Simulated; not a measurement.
# ThTi2O6 (C2/m) (108 atoms) in motion

Aim: follow ThTi2O6 (C2/m) (108 atoms) for a short time with forces from DFT, then look at structure and electrons in the last frame.

Method: Kohn-Sham DFT, PBE, PAW (set soft_2), plane waves.

## Step 1: Starting point

The cell holds 108 atoms: 12 Th, 24 Ti and 72 O. Its edges and angles: a = 9.822 Å, b = 11.472 Å, c = 14.072 Å, α = 90.0°, β = 118.8°, γ = 90.0°. It derives from ThTi2O6 (C2/m), repeated 1×3×2. ThTi2O6, space group C2/m, structure from the Crystallography Open Database, 1 x 3 x 2 conventional cells; every coordinate displaced by a Gaussian of 0.01 Å.

What the set-up can't give: Only the Γ point is sampled, in a cell whose shortest periodic width is 9 Å. Spin–orbit coupling is left out, which matters for the levels of the heavy elements.

## Step 2: Single point at the start

The forces at the start show how far the geometry lies from a minimum of this functional.

The input, input.yaml:

```yaml
crystal:
  lattice:
    - [9.822, 0.0, 0.0]
    - [0.0, 11.472, 0.0]
    - [-6.78784, 0.0, 12.32665]
  atoms:
    - { symbol: Th, position: [0.00075, 0.0016, 0.00114] }
    - { symbol: Th, position: [0.5009, 0.16598, 0.00014] }
    - { symbol: Ti, position: [0.82186, 0.00015, 0.19713] }
    - { symbol: Ti, position: [0.17916, 0.0006, 0.30269] }
    - { symbol: Ti, position: [0.32155, 0.16671, 0.19674] }
    - { symbol: Ti, position: [0.67977, 0.16711, 0.30341] }
    - { symbol: O, position: [0.79654, 0.16583, 0.20566] }
    - { symbol: O, position: [0.20117, 0.16665, 0.29446] }
    - { symbol: O, position: [0.29731, 0.00086, 0.20648] }
    - { symbol: O, position: [0.70137, 0.00015, 0.29442] }
    - { symbol: O, position: [0.97457, 0.99897, 0.15734] }
    - { symbol: O, position: [0.02558, 0.99937, 0.34436] }
    - { symbol: O, position: [0.475, 0.16717, 0.15758] }
    - { symbol: O, position: [0.52568, 0.16679, 0.3431] }
    - { symbol: O, position: [0.6604, 0.99963, 0.05901] }
    - { symbol: O, position: [0.33948, 0.00026, 0.44146] }
    - { symbol: O, position: [0.16028, 0.16647, 0.05954] }
    - { symbol: O, position: [0.83893, 0.16603, 0.44157] }
    - { symbol: Th, position: [1.0e-05, 0.00026, 0.50022] }
    - { symbol: Th, position: [0.50252, 0.1672, 0.49983] }
    - { symbol: Ti, position: [0.82152, 0.99957, 0.69676] }
    - { symbol: Ti, position: [0.17841, 0.00035, 0.80134] }
    - { symbol: Ti, position: [0.32132, 0.16577, 0.69658] }
    - { symbol: Ti, position: [0.67596, 0.16615, 0.80204] }
    - { symbol: O, position: [0.79781, 0.16438, 0.70602] }
    - { symbol: O, position: [0.2013, 0.16617, 0.7941] }
    - { symbol: O, position: [0.29735, 6.0e-05, 0.70511] }
    - { symbol: O, position: [0.70036, 0.99941, 0.79374] }
    - { symbol: O, position: [0.976, 0.00169, 0.65729] }
    - { symbol: O, position: [0.02646, 0.00074, 0.84264] }
    - { symbol: O, position: [0.47308, 0.1677, 0.65685] }
    - { symbol: O, position: [0.52615, 0.16561, 0.84386] }
    - { symbol: O, position: [0.6601, 0.99872, 0.55842] }
    - { symbol: O, position: [0.33945, 0.00044, 0.94102] }
    - { symbol: O, position: [0.15943, 0.16642, 0.55855] }
    - { symbol: O, position: [0.84134, 0.16578, 0.94117] }
    - { symbol: Th, position: [0.00201, 0.33406, 0.00025] }
    - { symbol: Th, position: [0.49916, 0.50147, 0.99952] }
    - { symbol: Ti, position: [0.82072, 0.33281, 0.19744] }
    - { symbol: Ti, position: [0.17731, 0.33281, 0.30302] }
    - { symbol: Ti, position: [0.32177, 0.50019, 0.19737] }
    - { symbol: Ti, position: [0.6792, 0.50067, 0.30345] }
    - { symbol: O, position: [0.79747, 0.49963, 0.20571] }
    - { symbol: O, position: [0.20316, 0.49978, 0.29483] }
    - { symbol: O, position: [0.29675, 0.33267, 0.20596] }
    - { symbol: O, position: [0.70168, 0.33454, 0.29426] }
    - { symbol: O, position: [0.97168, 0.33252, 0.15657] }
    - { symbol: O, position: [0.02488, 0.33422, 0.34271] }
    - { symbol: O, position: [0.47394, 0.49934, 0.15687] }
    - { symbol: O, position: [0.52691, 0.49905, 0.34394] }
    - { symbol: O, position: [0.65984, 0.33256, 0.05823] }
    - { symbol: O, position: [0.33923, 0.33347, 0.4399] }
    - { symbol: O, position: [0.15971, 0.49903, 0.05776] }
    - { symbol: O, position: [0.83948, 0.50244, 0.4416] }
    - { symbol: Th, position: [0.99958, 0.33431, 0.49906] }
    - { symbol: Th, position: [0.50071, 0.49927, 0.49987] }
    - { symbol: Ti, position: [0.82108, 0.33111, 0.69774] }
    - { symbol: Ti, position: [0.17698, 0.3322, 0.80273] }
    - { symbol: Ti, position: [0.32137, 0.50111, 0.69762] }
    - { symbol: Ti, position: [0.67821, 0.50014, 0.80226] }
    - { symbol: O, position: [0.79866, 0.49936, 0.7054] }
    - { symbol: O, position: [0.20109, 0.49866, 0.79415] }
    - { symbol: O, position: [0.29844, 0.33363, 0.7064] }
    - { symbol: O, position: [0.69897, 0.33311, 0.79301] }
    - { symbol: O, position: [0.97657, 0.33389, 0.65916] }
    - { symbol: O, position: [0.02765, 0.33439, 0.8438] }
    - { symbol: O, position: [0.47389, 0.50074, 0.65784] }
    - { symbol: O, position: [0.52599, 0.50151, 0.84293] }
    - { symbol: O, position: [0.66089, 0.33214, 0.5586] }
    - { symbol: O, position: [0.33839, 0.33393, 0.94165] }
    - { symbol: O, position: [0.1604, 0.50009, 0.5585] }
    - { symbol: O, position: [0.83875, 0.50111, 0.94062] }
    - { symbol: Th, position: [0.00013, 0.66692, 0.99865] }
    - { symbol: Th, position: [0.50019, 0.83278, 0.99971] }
    - { symbol: Ti, position: [0.82101, 0.66784, 0.19653] }
    - { symbol: Ti, position: [0.17794, 0.66572, 0.30176] }
    - { symbol: Ti, position: [0.32256, 0.83244, 0.19778] }
    - { symbol: Ti, position: [0.67673, 0.83383, 0.30083] }
    [... 24 atom lines left out ...]
    - { symbol: O, position: [0.47256, 0.83337, 0.6558] }
    - { symbol: O, position: [0.52556, 0.83186, 0.84267] }
    - { symbol: O, position: [0.65933, 0.66695, 0.55722] }
    - { symbol: O, position: [0.34332, 0.66507, 0.94291] }
    - { symbol: O, position: [0.15941, 0.83393, 0.55795] }
    - { symbol: O, position: [0.84003, 0.83258, 0.94216] }
kpoints:
  mp_grid: { grid: [1, 1, 1] }
hamiltonian:
  xc: pbe
scf:
  occupations: { method: gaussian, width: 0.05 }
output:
  forces: true
  stress: true
```

Run with:

```console
> dft run input.yaml --threads 4 --pin off --max-ram 8192MiB --backend cpu --events-out ev --progress --plain --runs-dir out
```

Numbers of over 12 decimals in the logs are rounded to 6 here.

What it wrote:

```text
Engine: dft, aarch64-unknown-linux-gnu
Pseudopotentials: kind: paw
Pseudopotential: Th, paw, valence charge 12, recommended cutoff 420 eV (normal), Th.paw
Pseudopotential: Ti, paw, valence charge 12, recommended cutoff 420 eV (normal), Ti.paw
Pseudopotential: O, paw, valence charge 6, recommended cutoff 420 eV (normal), O.paw
[... 5 lines on functional and potentials left out ...]
Crystal: 108 atoms, lattice volume = 1388.942 Å³
Basis set: ecut = 420 eV, 27193 PW (Γ), exchange–correlation on 144×160×192 points (8 copies of the dense FFT grid, shifted against one another)
Bands: 540, of which v1, the nominal top of the filled ones, is band 432 counted from 1 (431 counted from 0)
Symmetry: 1 space group operations
Space group: P1 (ITA 1), of the structure as read, at distance tolerance 1.1e-4 Å
k-points: 1
[... 7 lines on functional and potentials left out ...]
Initial density: superposition of atomic densities (neutral atoms: chi_scale 0, normalization atom), corrected by the library's trained network
Initial wavefunctions: pseudopotential atomic-orbital guess
Functional: x = pbe(κ = 0.804, μ = 0.219515), c = pbe(β = 0.066725)
SCF iter   1: F=—  HF=-259828.815872 eV  |F-HF|=—  |Δ(HF+E_count)|=         —  Δρ=2.71e-3  dr2=4.20e-2  ethr=1.77e-3  ⟨swp⟩=5.0  Hψ=2134  notcnv=0  defer=2
preconditioner: auto → Resta (q_TF=auto, 2.521 Å⁻¹)  ε∞=6.3  [insulator: Δε(μ)=3.241 eV  Ē_g=11.062 eV  σ=0.050 eV  W_gap=1.00  n_scr=362 (ndim 8)  ℏωp=25.4 eV  f_vac=0.076  D(μ)=0.00/eV (n_scr^D=0)  ε∞_Penn≈6.3]
SCF iter   2: F=—  HF=-259828.847096 eV  |F-HF|=—  |Δ(HF+E_count)|=   3.12e-2  Δρ=1.42e-3  dr2=8.11e-3  ethr=4.87e-6  ⟨swp⟩=2.0  Hψ=1029  notcnv=0  defer=12
SCF iter   3: F=—  HF=-259828.859460 eV  |F-HF|=—  |Δ(HF+E_count)|=   1.24e-2  Δρ=7.03e-4  dr2=2.74e-3  ethr=9.38e-7  ⟨swp⟩=2.0  Hψ=716  notcnv=0
automatic band count: iteration 3 solves 500 bands in place of 540: the levels show a gap, and the empty bands left out lie too high to hold charge; the band table lists the bands solved (type scf.n_extra_bands for more)
SCF iter   4: F=—  HF=-259828.863856 eV  |F-HF|=—  |Δ(HF+E_count)|=   4.40e-3  Δρ=1.39e-4  dr2=2.40e-4  ethr=3.17e-7  ⟨swp⟩=2.0  Hψ=763  notcnv=0
SCF iter   5: F=—  HF=-259828.863912 eV  |F-HF|=—  |Δ(HF+E_count)|=   5.67e-5  Δρ=9.15e-5  dr2=1.18e-4  ethr=2.78e-8  ⟨swp⟩=2.0  Hψ=745  notcnv=0
SCF iter   6: F=—  HF=-259828.863935 eV  |F-HF|=—  |Δ(HF+E_count)|=   2.25e-5  Δρ=2.52e-5  dr2=1.36e-5  ethr=1.37e-8  ⟨swp⟩=2.0  Hψ=655  notcnv=0
SCF iter   7: F=—  HF=-259828.865929 eV  |F-HF|=—  |Δ(HF+E_count)|=   1.99e-3  Δρ=1.29e-5  dr2=2.23e-6  ethr=1.57e-9  ⟨swp⟩=2.0  Hψ=871  notcnv=0
SCF iter   8: F=—  HF=-259828.865931 eV  |F-HF|=—  |Δ(HF+E_count)|=   1.92e-6  Δρ=6.84e-6  dr2=7.21e-7  ethr=2.58e-10  ⟨swp⟩=2.0  Hψ=763  notcnv=0
SCF iter   9: F=—  HF=-259828.865931 eV  |F-HF|=—  |Δ(HF+E_count)|=   1.79e-7  Δρ=3.69e-6  dr2=1.95e-7  ethr=8.34e-11  ⟨swp⟩=2.0  Hψ=733  notcnv=0
SCF iter  10: F=-259828.865931 eV  HF=-259828.865931 eV  |F-HF|=6.78e-9  |Δ(HF+E_count)|=   1.96e-8  Δρ=1.10e-6  dr2=2.02e-8  ethr=1.16e-11  ⟨swp⟩=4.0  Hψ=1556  notcnv=0
SCF 1 converged in 10 iterations: F = -259828.865931 eV  dr2 = 2.02e-8
  greatest PAW one-centre occupation: 0.999 electrons in one spin orbital (limit 2), on the Ti atom at site 57 (counted from 0), in its partial waves of l = 0
SCF converged after 10 iterations
Free energy (F): -259828.865931 eV
Harris-Foulkes:  -259828.865931 eV  (|F-HF|=6.78e-9)
Internal energy: -259828.865931 eV  (E = F + TS)
E sigma→0 (E₀):  -259828.865931 eV
Fermi energy:    10.098969 eV
--- Per-component energies (eV) ---
  E_band       = -5183.338349
  E_kinetic    = 21960.879166
  E_local      = -59882.560001  (includes V_loc(G=0)·N_el)
  E_nonlocal   = 5418.141497
  E_hartree    = 23188.770152
  E_xc         = -12381.143960
  E_vxc        = -11915.289892  (∫ρ·V_xc dr)
  E_paw        = -181051.492450  (= ΣΔE_a)
  E_vpaw       = -7142.234421  (= ΣTr[D̂ρ^β])
  E_aug_tail   = 0.179600  (compensation charges beyond the density's cutoff)
  E_ewald      = -57081.639935
  E_smearing   = -0.000000  (= −TS)
  E_closure    = -0.000000  (closes the sum)
  Σ components = -259828.865931   (vs F -259828.865931, Δ=0.00e0)
--- Forces (eV/Å), atoms counted from 1 ---
  atom   1  Th     0.14493824    -0.27945370    -0.17792415
  atom   2  Th    -0.22349917     0.34705194     0.03793711
  atom   3  Ti     0.96061173     0.01343606     1.06404923
  atom   4  Ti    -1.11019934    -0.19244831    -0.46719546
  atom   5  Ti     1.04354768     0.06631933     1.10630360
  atom   6  Ti    -1.10566812    -0.08113305    -0.96981120
  atom   7  O     -1.21457740     0.06085914     0.25101556
  atom   8  O      1.23423849     0.09359399    -0.23481289
  atom   9  O     -1.21416242    -0.31546696     0.09020712
  atom  10  O      1.29254256    -0.00239674    -0.31499490
  atom  11  O      0.94940279     0.07971490    -1.08468100
  atom  12  O     -0.80516309     0.07296704     0.71474823
  atom  13  O      0.94899341    -0.01994955    -1.11028511
  atom  14  O     -0.93945826     0.02029972     1.09385712
[...]
atom 107  O     -0.81443957    -0.18651523    -0.82656991
  atom 108  O      0.89995113     0.12303025     1.31280464
  max |Σ_I F_I| component: 1.19e-5 eV/Å
--- Stress (GPa, compression-positive) ---
        1.726041       0.093952       2.471288
        0.093952       5.039279      -0.014984
        2.471288      -0.014984       6.807779
  P = ⅓ Tr σ = 4.5244 GPa (45.244 kbar)
```

Run time: 27 s. Hardware: 4 threads of Arm Neoverse V1, shared host; peak memory 2.3 GiB.

Numbers from this run:

```
free energy            : -259828.8659 eV
free energy per atom   : -2405.8228 eV/atom
SCF cycles             : 10
pressure               : 4.524 GPa
r.m.s. force component : 0.7695 eV/Å
longest force          : 2.06 eV/Å
Fermi energy           : 10.1 eV
```

The r.m.s. force component of 0.77 eV/Å and the pressure of 4.5 GPa set the starting point.

Neighbours are counted within 2.64 Å (O-Ti), 3.18 Å (O-Th).

Length of the force by element and coordination:

```csv
element,coordination,atoms,mean length of the force (eV/Å),spread,least,most
O,all,72,1.45,0.220,0.917,2.06
O,3,48,1.52,0.238,0.917,2.06
O,4,24,1.32,0.079,1.19,1.49
Th,all,12,0.365,0.180,0.137,0.725
Ti,all,24,1.18,0.262,0.709,1.53
```

(Continued in part 2 of 3.)

[Logs are printed without paths, hosts, clocks, repeated set-up lines and the standing remarks that a program may print on its own settings, such as how far it seeks lower states.]

[Hosts, paths, dates, database ids (printed as entryN), source tags and the programs' standing remarks are cut or masked in the printed files.]
